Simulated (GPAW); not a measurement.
Planning a run of GPAW 26.7.0 on InF3 (R-3c). The input:

```python
import json
import numpy as np
from gpaw.mpi import world
from ase import Atoms
from gpaw import GPAW, PW, FermiDirac

atoms = Atoms(['In', 'In', 'F', 'F', 'F', 'F', 'F', 'F'],
    cell=[[2.6021411829, 1.5023469124, 4.9075061345],
      [-2.6021411829, 1.5023469124, 4.9075061345],
      [0.0000000000, -3.0046938249, 4.9075061345]],
    scaled_positions=[[0.5000000000, 0.5000000000, 0.5000000000],
      [0.0000000000, 0.0000000000, 0.0000000000],
      [0.3957092200, 0.7500000000, 0.1042907800],
      [0.7500000000, 0.1042907800, 0.3957092200],
      [0.8957092200, 0.6042907800, 0.2500000000],
      [0.2500000000, 0.8957092200, 0.6042907800],
      [0.6042907800, 0.2500000000, 0.8957092200],
      [0.1042907800, 0.3957092200, 0.7500000000]],
    pbc=(True, True, True))
calc = GPAW(mode=PW(600),
    xc='LDA',
    kpts={'size': (6, 6, 6), 'gamma': True},
    occupations=FermiDirac(0.001),
    nbands=-10,
    convergence={'density': 1e-6, 'bands': -3},
    maxiter=100,
    txt='gs.txt')
atoms.calc = calc
res = {'energy': atoms.get_potential_energy()}
kpts = calc.get_ibz_k_points()
res['kpts'] = kpts
res['eigenvalues'] = [calc.get_eigenvalues(kpt=k) for k in range(len(kpts))]
res['n_electrons'] = calc.get_number_of_electrons()
calc.write('gs.gpw')

if world.rank == 0:
    with open('result.json', 'w') as f:
        json.dump(res, f, default=lambda x: x.tolist())
```

```sh
mpirun -n 4 gpaw python run.py
```

Q: How long will it take on 4 MPI ranks of Intel Xeon Platinum 8488C (Sapphire Rapids), shared host, and how much memory?

It took 66 s; on shared hardware allow 33 s to 2.2 min. Peak host memory was 1.1 GiB.

[Paths, hosts, dates, memory and timing lines, banners, echoed tables and standing remarks are left out of the program output.]

[Logs are printed without paths, hosts, clocks, repeated set-up lines and the standing remarks that a program may print on its own settings, such as how far it seeks lower states.]

[Runs of the session that timed out or met a known fault of the program may be left out.]

[Hosts, paths, dates, database ids (printed as entryN), source tags and the programs' standing remarks are cut or masked in the printed files.]
